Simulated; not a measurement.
# HfO2 (Fm-3m): ε∞ across the axis, mean against strain, fitted and tested on a withheld row

System: HfO2 (Fm-3m), 2 O and 1 Hf in the cell. From the study “HfO2 (Fm-3m) under biaxial strain in the (001) plane”.

Method: DFT PBEsol, scalar-relativistic, plane waves, PAW; PAW set soft_1. Settings shared by all rows: cutoff 420 eV. Spin-orbit coupling is left out, which can matter for the heavy elements here. The PAW files were made for PBE; the program adapts parts of them to the functional of the run, but their partial waves stay those of PBE, an approximation that was not tested in this session. Only the zone centre was solved, so an instability at another wavevector cannot show here.

Stress is positive in compression; energies are extrapolated to zero smearing, and E0 is that at rest; the axis is the normal of the plane; the edges not held and the atoms are relaxed in each cell.

Results; the value marked ? is withheld:

| strain (%) | ε∞ across the axis, mean |
| --- | --- |
| -4 | ? |
| -3 | 5.2840 |
| -2 | 5.3101 |
| -1 | 5.3421 |
| 0 | 5.3795 |
| 1 | 5.4217 |
| 2 | 5.4690 |
| 3 | 5.5212 |
| 4 | 5.5784 |

Q: What ε∞ across the axis, mean should the row at strain = -4 % hold? Fit a suitable law to the other rows.

**Law.** No simple law fixes how ε∞ follows the strain; it is smooth while the state stays the same, so a cubic is fitted. In symbols, ε∞ = c0 + c1 x + c2 x² + c3 x³, x in %.

**Fit.** Least squares on 8 rows gives c0 = 5.37931, c1 = 0.039787, c2 = 0.0025887 and c3 = -2.4242e-5.

| strain (%) | computed | fit | computed − fit |
| --- | --- | --- | --- |
| -3 | 5.2840 | 5.28390 | 0.00010 |
| -2 | 5.3101 | 5.31028 | -0.00018 |
| -1 | 5.3421 | 5.34214 | -0.00004 |
| 0 | 5.3795 | 5.37931 | 0.00019 |
| 1 | 5.4217 | 5.42166 | 0.00004 |
| 2 | 5.4690 | 5.46904 | -0.00004 |
| 3 | 5.5212 | 5.52131 | -0.00011 |
| 4 | 5.5784 | 5.57833 | 0.00007 |

At zero strain ε∞ changes by 0.74 % for each percent of strain.

**Prediction.** At strain = -4 % the law predicts 5.26313. The computed value is 5.2652, 0.00207 above the prediction (under 0.1 % of it). The row lies beyond the fitted rows, so this is an extrapolation. The miss is 18 times the rms residual of the fit, 0.00011.

Wall times in the study that this comes from, which may hold more runs than are used here (PBEsol, HfO2, 3 atoms, cutoff 420 eV), all on 4 threads of Intel Xeon Platinum 8559C (Emerald Rapids), shared host:

| run | k-mesh | runs | wall time |
| --- | --- | --- | --- |
| cell relaxation | 6×6×6 | 1 | 1.1 s |
| cell relaxation | 8×8×8 | 10 | 0.99 to 3.3 s each |
| DFPT phonons | 8×8×8 | 9 | 7.7 to 36 s each |

[Hosts, paths, dates, database ids (printed as entryN), source tags and the programs' standing remarks are cut or masked in the printed files.]
